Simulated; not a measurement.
# The (100) face of fcc Pb (6-atom slab): surface electronic structure

How far below the vacuum do the levels of the (100) face of fcc Pb (6-atom slab) lie, and where along the normal do they sit? Spin–orbit coupling is left out of the bands unless a step names it.

Main program and level: unnamed code; DFT, PBEsol, plane-wave PAW, default files, scalar-relativistic.

### Step 1. The starting structure

The cell holds 6 atoms: 6 Pb. Cell: a = 3.500 Å, b = 4.950 Å, c = 26.375 Å, α = 90.0°, β = 90.0°, γ = 135.0°. It derives from Pb. How the cell was made: stoichiometric; both faces alike. Regions: L1, 1 atom (1 Pb); L2, 1 atom (1 Pb); L3, 1 atom (1 Pb); mid, 1 atom (1 Pb); rest, 2 atoms (2 Pb). Vacuum lies along c.

### Step 2. Relaxing the atoms

The cut or typed positions aren't at rest, and spectra shift with geometry, so the relaxation comes first. 2 atoms are held to stand for the bulk.

The input, input.yaml:

```yaml
crystal:
  lattice:
    - [3.5002068511, 0.0, 0.0]
    - [-3.5002068511, 3.5002068511, 0.0]
    - [0.0, 0.0, 26.3751]
  atoms:
    - { symbol: Pb, position: [1.0, 1.0, 0.734598163] }
    - { symbol: Pb, position: [1.0, 0.5, 0.640758898] }
    - { symbol: Pb, position: [1.0, 1.0, 0.546919633] }
    - { symbol: Pb, position: [1.0, 0.5, 0.453080367] }
    - { symbol: Pb, position: [1.0, 1.0, 0.359241102] }
    - { symbol: Pb, position: [1.0, 0.5, 0.265401837] }
kpoints:
  mp_grid: { grid: [12, 12, 1] }
scf:
  occupations: { method: fermi_dirac, width: 0.05 }
  n_extra_bands: 8
hamiltonian:
  xc: pbesol
  pseudopotentials: { kind: paw }
output:
  forces: true
  write_potential: true
  volumetric_format: []
relax:
  f_tol: 0.03
  max_steps: 45
  constraints: [{ sites: [2, 3] }]
```

Started as:

```bash
> dft run input.yaml --threads 4 --pin off --max-ram 10240MiB --backend cpu --events-out ev --progress --plain --runs-dir out
```

Numbers of over 12 decimals in the logs are rounded to 6 here.

What it wrote:

```text
scf.n_extra_bands = 8 over 42 filled bands (N_el = 84.0): the run solves 50 bands
Engine: dft, x86_64-unknown-linux-gnu
Pseudopotentials: kind: paw
Pseudopotential: Pb, paw, valence charge 14, recommended cutoff 420 eV (normal), Pb.paw
Functional definition: PBEsol
  exchange = pbesol_x
  correlation = pbesol_c
Crystal: 6 atoms, lattice volume = 323.133 Å³
Basis set: ecut = 420 eV, 6293 PW (Γ), exchange–correlation on 48×72×360 points (8 copies of the dense FFT grid, shifted against one another)
Bands: 50, of which v1, the nominal top of the filled ones, is band 42 counted from 1 (41 counted from 0)
Symmetry: 16 space group operations
Space group: P4/nmm (ITA 129), of the structure as read, at distance tolerance 6.9e-5 Å
k-points: 28 of 144
Non-local potential: Pb, projectors of the file, l = 0: 2, l = 1: 2, l = 2: 2, l = 3: 2
PAW form: soft (Blöchl's): semilocal exchange-correlation on the pseudo side does not see the compensation charge
PAW frozen core: Pb, regenerated for the run's functional, and the local potential with it (the file was generated under x = pbe(κ = 0.804, μ = 0.219515), c = pbe(β = 0.066725))
PAW one-centre angular grid: Pb, 590 points (default); XC on 64 Gauss nodes
Initial density: superposition of atomic densities (neutral atoms: chi_scale 0, normalization atom), corrected by the library's trained network
Initial wavefunctions: pseudopotential atomic-orbital guess
Functional: x = pbesol(κ = 0.804, μ = 0.123457), c = pbesol(β = 0.046)
SCF iter   1: F=—  HF=-70528.927457 eV  |F-HF|=—  |Δ(HF+E_count)|=         —  Δρ=1.83e-3  dr2=3.53e-2  ethr=1.77e-3  ⟨swp⟩=7.3  Hψ=5547  notcnv=0  defer=1
preconditioner: auto → LDOS  [metal: Δε(μ)=0.045 eV  Ē_g=15.652 eV  σ=0.050 eV  W_gap=0.21  n_scr=62 (ndim 8)  ℏωp=18.9 eV  f_vac=0.392  D(μ)=5.01/eV (n_scr^D=14)  β→1.0]
SCF iter   2: F=—  HF=-70528.926437 eV  |F-HF|=—  |Δ(HF+E_count)|=   1.02e-3  Δρ=9.00e-4  dr2=5.43e-3  ethr=4.20e-5  ⟨swp⟩=2.4  Hψ=2906  notcnv=0  defer=36
SCF iter   3: F=—  HF=-70528.925731 eV  |F-HF|=—  |Δ(HF+E_count)|=   7.07e-4  Δρ=4.42e-4  dr2=2.23e-3  ethr=6.46e-6  ⟨swp⟩=2.0  Hψ=2571  notcnv=0  defer=36
SCF iter   4: F=—  HF=-70528.925431 eV  |F-HF|=—  |Δ(HF+E_count)|=   3.00e-4  Δρ=8.02e-5  dr2=6.26e-5  ethr=2.66e-6  ⟨swp⟩=2.2  Hψ=2510  notcnv=0  defer=36
iter 5 did not close the SCF: its close was put off for the readings that it lacked (scf_convergence_deferred on its scf_iter line)
SCF iter   5: F=-70528.925421 eV  HF=-70528.925423 eV  |F-HF|=1.58e-6  |Δ(HF+E_count)|=   8.31e-6  Δρ=2.71e-5  dr2=4.04e-6  ethr=7.45e-8  ⟨swp⟩=2.0  Hψ=2551  notcnv=0  defer=36
SCF iter   6: F=-70528.925423 eV  HF=-70528.925423 eV  |F-HF|=1.72e-7  |Δ(HF+E_count)|=   7.89e-7  Δρ=5.88e-6  dr2=3.47e-7  ethr=4.81e-9  ⟨swp⟩=9.2  Hψ=11930  notcnv=0
SCF 1 converged in 6 iterations: F = -70528.925423 eV  dr2 = 3.47e-7
  greatest PAW one-centre occupation: 0.979 electrons in one spin orbital (limit 2), on the Pb atom at site 5 (counted from 0), in its partial waves of l = 2
relax step   1: F+E_penalty+E_count = -70528.92542325 eV  Δ(F+E_penalty+E_count) = +0.000e0 eV  max|allowed force component| = 3.395e-1 eV/Å  Δτ_max = 0.0000 Å  (6 SCF iters, dr2 threshold 2.25e-5 eV, accepted)
Initial density: handed on by an earlier stage of this run
Initial wavefunctions: those handed on with the density
iter 1 solved again at ethr=2.19e-5 eV; its pass at ethr=3.10e-3 eV (dr2=1.84e-2 eV) is discarded
SCF iter   1: F=—  HF=-70528.990466 eV  |F-HF|=—  |Δ(HF+E_count)|=         —  Δρ=1.03e-3  dr2=1.92e-2  ethr=2.19e-5  ⟨swp⟩=2.0  Hψ=4801  notcnv=0  defer=29
preconditioner: auto → LDOS  [metal: Δε(μ)=0.066 eV  Ē_g=15.723 eV  σ=0.050 eV  W_gap=0.31  n_scr=62 (ndim 8)  ℏωp=18.9 eV  f_vac=0.398  D(μ)=4.55/eV (n_scr^D=12)  β→1.0]
SCF iter   2: F=—  HF=-70528.988137 eV  |F-HF|=—  |Δ(HF+E_count)|=   2.33e-3  Δρ=3.17e-4  dr2=1.86e-3  ethr=2.19e-5  ⟨swp⟩=2.0  Hψ=1497  notcnv=0  defer=29
SCF iter   3: F=—  HF=-70528.988114 eV  |F-HF|=—  |Δ(HF+E_count)|=   2.29e-5  Δρ=2.25e-4  dr2=2.28e-4  ethr=2.21e-6  ⟨swp⟩=2.5  Hψ=2401  notcnv=0  defer=29
SCF iter   4: F=—  HF=-70528.988044 eV  |F-HF|=—  |Δ(HF+E_count)|=   6.99e-5  Δρ=4.45e-5  dr2=1.29e-5  ethr=2.71e-7  ⟨swp⟩=2.0  Hψ=2542  notcnv=0  defer=29
SCF iter   5: F=-70528.988043 eV  HF=-70528.988044 eV  |F-HF|=8.16e-7  |Δ(HF+E_count)|=   2.45e-7  Δρ=1.57e-5  dr2=1.44e-6  ethr=8.58e-9  ⟨swp⟩=12.0  Hψ=13963  notcnv=0
SCF 2 converged in 5 iterations: F = -70528.988043 eV  dr2 = 1.44e-6
  Residual-converged pass: ⟨swp⟩=1.1  Hψ=1514  notcnv=0  max |occ|·‖R‖ = 7.0e-9 eV (tolerance 1.0e-8 eV)  dr2=1.44e-6  dr2_onsite=8.94e-8  max |Δocc| = 8.4e-11
  greatest PAW one-centre occupation: 0.978 electrons in one spin orbital (limit 2), on the Pb atom at site 5 (counted from 0), in its partial waves of l = 2
relax step   2: F+E_penalty+E_count = -70528.98804339 eV  Δ(F+E_penalty+E_count) = -6.262e-2 eV  max|allowed force component| = 1.751e-1 eV/Å  Δτ_max = 0.0795 Å  (5 SCF iters, dr2 threshold 7.20e-6 eV, accepted)
SCF iter   1: F=—  HF=-70528.979788 eV  |F-HF|=—  |Δ(HF+E_count)|=         —  Δρ=2.06e-3  dr2=2.45e-2  ethr=9.54e-4  ⟨swp⟩=6.4  Hψ=4881  notcnv=0  defer=21
preconditioner: auto → LDOS  [metal: Δε(μ)=0.031 eV  Ē_g=15.806 eV  σ=0.050 eV  W_gap=0.15  n_scr=62 (ndim 8)  ℏωp=18.9 eV  f_vac=0.413  D(μ)=3.30/eV (n_scr^D=10)  β→1.0]
SCF iter   2: F=—  HF=-70528.976243 eV  |F-HF|=—  |Δ(HF+E_count)|=   3.55e-3  Δρ=4.83e-4  dr2=1.55e-3  ethr=2.91e-5  ⟨swp⟩=2.6  Hψ=2580  notcnv=0  defer=35
SCF iter   3: F=—  HF=-70528.976350 eV  |F-HF|=—  |Δ(HF+E_count)|=   1.07e-4  Δρ=4.15e-4  dr2=1.71e-3  ethr=1.85e-6  ⟨swp⟩=2.0  Hψ=2573  notcnv=0  defer=35
SCF iter   4: F=—  HF=-70528.976094 eV  |F-HF|=—  |Δ(HF+E_count)|=   2.56e-4  Δρ=4.14e-5  dr2=9.32e-6  ethr=1.85e-6  ⟨swp⟩=2.1  Hψ=2515  notcnv=0  defer=35
SCF iter   5: F=—  HF=-70528.976094 eV  |F-HF|=—  |Δ(HF+E_count)|=   6.66e-8  Δρ=2.88e-5  dr2=3.95e-6  ethr=2.28e-9  ⟨swp⟩=12.4  Hψ=15282  notcnv=0
SCF iter   6: F=-70528.976093 eV  HF=-70528.976093 eV  |F-HF|=1.45e-8  |Δ(HF+E_count)|=   8.58e-7  Δρ=3.58e-6  dr2=5.43e-8  ethr=2.28e-9  ⟨swp⟩=11.1  Hψ=12545  notcnv=0
SCF 3 converged in 6 iterations: F = -70528.976093 eV  dr2 = 5.43e-8
  greatest PAW one-centre occupation: 0.978 electrons in one spin orbital (limit 2), on the Pb atom at site 3 (counted from 0), in its partial waves of l = 2
relax step   3: F+E_penalty+E_count = -70528.97609268 eV  Δ(F+E_penalty+E_count) = +1.195e-2 eV  max|allowed force component| = 2.909e-1 eV/Å  Δτ_max = 0.1924 Å  (6 SCF iters, dr2 threshold 1.92e-6 eV, rejected (line search))
SCF iter   1: F=—  HF=-70529.006051 eV  |F-HF|=—  |Δ(HF+E_count)|=         —  Δρ=1.90e-3  dr2=3.92e-2  ethr=2.07e-4  ⟨swp⟩=7.5  Hψ=4850  notcnv=0  defer=27
preconditioner: auto → LDOS  [metal: Δε(μ)=0.051 eV  Ē_g=15.722 eV  σ=0.050 eV  W_gap=0.25  n_scr=62 (ndim 8)  ℏωp=18.9 eV  f_vac=0.402  D(μ)=3.50/eV (n_scr^D=10)  β→1.0]
SCF iter   2: F=—  HF=-70529.002804 eV  |F-HF|=—  |Δ(HF+E_count)|=   3.25e-3  Δρ=5.51e-4  dr2=2.39e-3  ethr=4.67e-5  ⟨swp⟩=1.4  Hψ=1642  notcnv=0  defer=34
SCF iter   3: F=—  HF=-70529.002790 eV  |F-HF|=—  |Δ(HF+E_count)|=   1.33e-5  Δρ=4.14e-4  dr2=1.09e-3  ethr=2.85e-6  ⟨swp⟩=2.1  Hψ=2573  notcnv=0  defer=34
SCF iter   4: F=—  HF=-70529.002534 eV  |F-HF|=—  |Δ(HF+E_count)|=   2.57e-4  Δρ=4.06e-5  dr2=1.11e-5  ethr=1.29e-6  ⟨swp⟩=2.2  Hψ=2389  notcnv=0  defer=34
SCF iter   5: F=—  HF=-70529.002575 eV  |F-HF|=—  |Δ(HF+E_count)|=   4.13e-5  Δρ=1.72e-5  dr2=1.49e-6  ethr=1.32e-8  ⟨swp⟩=2.1  Hψ=2613  notcnv=0  defer=34
SCF iter   6: F=-70529.002575 eV  HF=-70529.002575 eV  |F-HF|=1.07e-8  |Δ(HF+E_count)|=   1.89e-7  Δρ=2.92e-6  dr2=4.92e-8  ethr=1.19e-10  ⟨swp⟩=9.1  Hψ=12168  notcnv=0
SCF 4 converged in 6 iterations: F = -70529.002575 eV  dr2 = 4.92e-8
relax step   4: F+E_penalty+E_count = -70529.00257460 eV  Δ(F+E_penalty+E_count) = -1.453e-2 eV  max|allowed force component| = 5.145e-2 eV/Å  Δτ_max = 0.0543 Å  (6 SCF iters, accepted)
SCF iter   1: F=—  HF=-70529.006158 eV  |F-HF|=—  |Δ(HF+E_count)|=         —  Δρ=8.83e-4  dr2=1.40e-2  ethr=9.99e-5  ⟨swp⟩=5.6  Hψ=3901  notcnv=0  defer=34
preconditioner: auto → LDOS  [metal: Δε(μ)=0.026 eV  Ē_g=15.751 eV  σ=0.050 eV  W_gap=0.13  n_scr=62 (ndim 8)  ℏωp=18.9 eV  f_vac=0.406  D(μ)=3.58/eV (n_scr^D=10)  β→1.0]
SCF iter   2: F=—  HF=-70529.005149 eV  |F-HF|=—  |Δ(HF+E_count)|=   1.01e-3  Δρ=2.89e-4  dr2=7.46e-4  ethr=1.67e-5  ⟨swp⟩=1.1  Hψ=1629  notcnv=0  defer=34
SCF iter   3: F=—  HF=-70529.005144 eV  |F-HF|=—  |Δ(HF+E_count)|=   4.31e-6  Δρ=2.28e-4  dr2=3.75e-4  ethr=8.88e-7  ⟨swp⟩=2.0  Hψ=2544  notcnv=0  defer=34
SCF iter   4: F=—  HF=-70529.005062 eV  |F-HF|=—  |Δ(HF+E_count)|=   8.22e-5  Δρ=2.33e-5  dr2=5.17e-6  ethr=4.46e-7  ⟨swp⟩=2.0  Hψ=2434  notcnv=0  defer=34
SCF iter   5: F=—  HF=-70529.005104 eV  |F-HF|=—  |Δ(HF+E_count)|=   4.17e-5  Δρ=7.21e-6  dr2=2.45e-7  ethr=6.15e-9  ⟨swp⟩=2.1  Hψ=2335  notcnv=0  defer=34
SCF iter   6: F=-70529.005104 eV  HF=-70529.005104 eV  |F-HF|=8.73e-11  |Δ(HF+E_count)|=   6.81e-9  Δρ=1.37e-6  dr2=5.59e-9  ethr=1.19e-10  ⟨swp⟩=10.2  Hψ=11363  notcnv=0
SCF 5 converged in 6 iterations: F = -70529.005104 eV  dr2 = 5.59e-9
relax step   5: F+E_penalty+E_count = -70529.00510388 eV  Δ(F+E_penalty+E_count) = -2.529e-3 eV  max|allowed force component| = 6.107e-3 eV/Å  Δτ_max = 0.0533 Å  (6 SCF iters, accepted)
NSCF: frozen V_eff on 28 k-points
the band table was solved once a step of the walk had ended and its energy, with any forces and stress, was formed, with the checks that follow a solve (6498 applications of the Hamiltonian). They found nothing against the state; the energy, forces and stress were not computed again (output.eigenvalues in the input reference)
WARN: The output density's exchange-correlation potential varies sharply where the density is thin. Do not read a vacuum level from v_tot or v_xc, or from such a field of the output density. On a cell that repeats whose density bears no net charge and no dipole along the vacuum's axis use v_es (v_loc + v_h of the components); under efield.dipole_correction with no amplitude use v_es + v_field, which holds any externa [...]
SCF converged after 6 iterations
Free energy (F): -70529.005104 eV
Harris-Foulkes:  -70529.005104 eV  (|F-HF|=8.73e-11)
Internal energy: -70528.975572 eV  (E = F + TS)
E sigma→0 (E₀):  -70528.990338 eV
Entropy (-TS):   -0.029532 eV (-4.922 meV/atom)
Fermi energy:    4.426904 eV
--- Per-component energies (eV) ---
  E_band       = -766.679508
  E_kinetic    = 1734.563857
  E_local      = -52685.714552  (includes V_loc(G=0)·N_el)
  E_nonlocal   = 2109.628829
  E_hartree    = 25441.286382
  E_xc         = -1313.788817
  E_vxc        = -796.028620  (∫ρ·V_xc dr)
  E_paw        = -61533.438734  (= ΣΔE_a)
  E_vpaw       = -2011.703477  (= ΣTr[D̂ρ^β])
  E_aug_tail   = 0.000287  (compensation charges beyond the density's cutoff)
  E_ewald      = 15718.114476
  E_core_change = 0.372700  (= ΣΔE_core)
  E_smearing   = -0.029532  (= −TS)
  E_closure    = -0.000000  (closes the sum)
  Σ components = -70529.005104   (vs F -70529.005104, Δ=0.00e0)
--- Forces (eV/Å), atoms counted from 1 ---
  atom   1  Pb     0.00000000     0.00000000    -0.00059557
  atom   2  Pb     0.00000000     0.00000000     0.00610676
  atom   3  Pb     0.00000000     0.00000000    -0.13638183
  atom   4  Pb     0.00000000     0.00000000     0.13638183
  atom   5  Pb     0.00000000     0.00000000    -0.00610676
  atom   6  Pb     0.00000000     0.00000000     0.00059557
  max |Σ_I F_I| component: 6.07e-18 eV/Å
--- Band table (eV; the first three rows and the last of 28) ---
  k-point 0: bands = [... 38 lower, 4.7523, 6.5108, 6.5326, 6.5326, 6.9096, 6.9096, 7.7061, 7.7894, ... 4 higher]
  k-point 1: bands = [... 38 lower, 4.5075, 5.6468, 6.0185, 6.4070, 6.6376, 7.0104, 7.3284, 7.6350, ... 4 higher]
  k-point 2: bands = [... 38 lower, 3.6282, 4.2342, 4.9653, 5.5212, 6.4333, 6.9481, 7.2075, 7.3074, ... 4 higher]
  k-point 27: bands = [... 38 lower, 1.5980, 1.5980, 2.4633, 2.4633, 3.8428, 3.8428, 4.8739, 4.8739, ... 4 higher]
--- Relaxed structure (5 steps of the walk, 4 accepted, 0 SCFs on fresh bases) ---
  F+E_penalty+E_count = -70529.00510388 eV   max|allowed force component| = 6.107e-3 eV/Å
  atoms:
    - { symbol: Pb, position: [1.0, 1.0, 0.728139] }
    - { symbol: Pb, position: [1.0, 0.5, 0.642723] }
    - { symbol: Pb, position: [1.0, 1.0, 0.546919633] }
    - { symbol: Pb, position: [1.0, 0.5, 0.453080] }
    - { symbol: Pb, position: [1.0, 1.0, 0.357277] }
    - { symbol: Pb, position: [1.0, 0.5, 0.271861] }
```

Run time: 20 s. Hardware: 4 threads of Intel Xeon Platinum 8488C (Sapphire Rapids), shared host; peak memory 1 GiB.

Relaxation path:

| step | energy less that of the first step (eV) | largest force component (eV/Å) |
| --- | --- | --- |
| 1 | 0.0000 | 0.3395 |
| 2 | -0.0626 | 0.1751 |
| 3 | -0.0507 | 0.2909 |
| 4 | -0.0772 | 0.0515 |
| 5 | -0.0797 | 0.0061 |

Relaxation step 3 was tried and not accepted.

The run keeps the 16 symmetry operations that it works with, so distortions that break them were not tested.

The atoms that moved most (Å):

| atom | dx | dy | dz | length |
| --- | --- | --- | --- | --- |
| Pb1 | 0.000 | 0.000 | -0.170 | 0.170 |
| Pb6 | 0.000 | 0.000 | 0.170 | 0.170 |
| Pb5 | 0.000 | 0.000 | -0.052 | 0.052 |
| Pb2 | 0.000 | 0.000 | 0.052 | 0.052 |

Final coordinates:

```xyz
6
Lattice="3.5002 0.0000 0.0000 -3.5002 3.5002 0.0000 0.0000 0.0000 26.3751" Properties=species:S:1:pos:R:3
Pb    0.0000    3.5002   19.2047
Pb    1.7501    1.7501   16.9519
Pb    0.0000    3.5002   14.4251
Pb    1.7501    1.7501   11.9500
Pb    0.0000    3.5002    9.4232
Pb    1.7501    1.7501    7.1704
```

Numbers from this step:

| Property | Result |
| --- | --- |
| free energy | -70529.0051 eV |
| energy at zero smearing | -70528.9903 eV |
| smearing term TS | 0.02953 eV |
| Fermi energy | 4.427 eV |
| symmetry operations | 16 |
| work function, upper face | 3.836 eV |
| work function, lower face | 3.836 eV |

The relaxation ends 13 meV an atom lower, with a largest force component of 0.0061 eV/Å on the free atoms.

[end of part 1 of 2]

[Logs are printed without paths, hosts, clocks, repeated set-up lines and the standing remarks that a program may print on its own settings, such as how far it seeks lower states.]

[Hosts, paths, dates, database ids (printed as entryN), source tags and the programs' standing remarks are cut or masked in the printed files.]

[Maps of the electrostatic potential energy from the program leave out the sawtooth potential of an applied field or a dipole correction, so their vacuum need not be flat; work functions include it.]
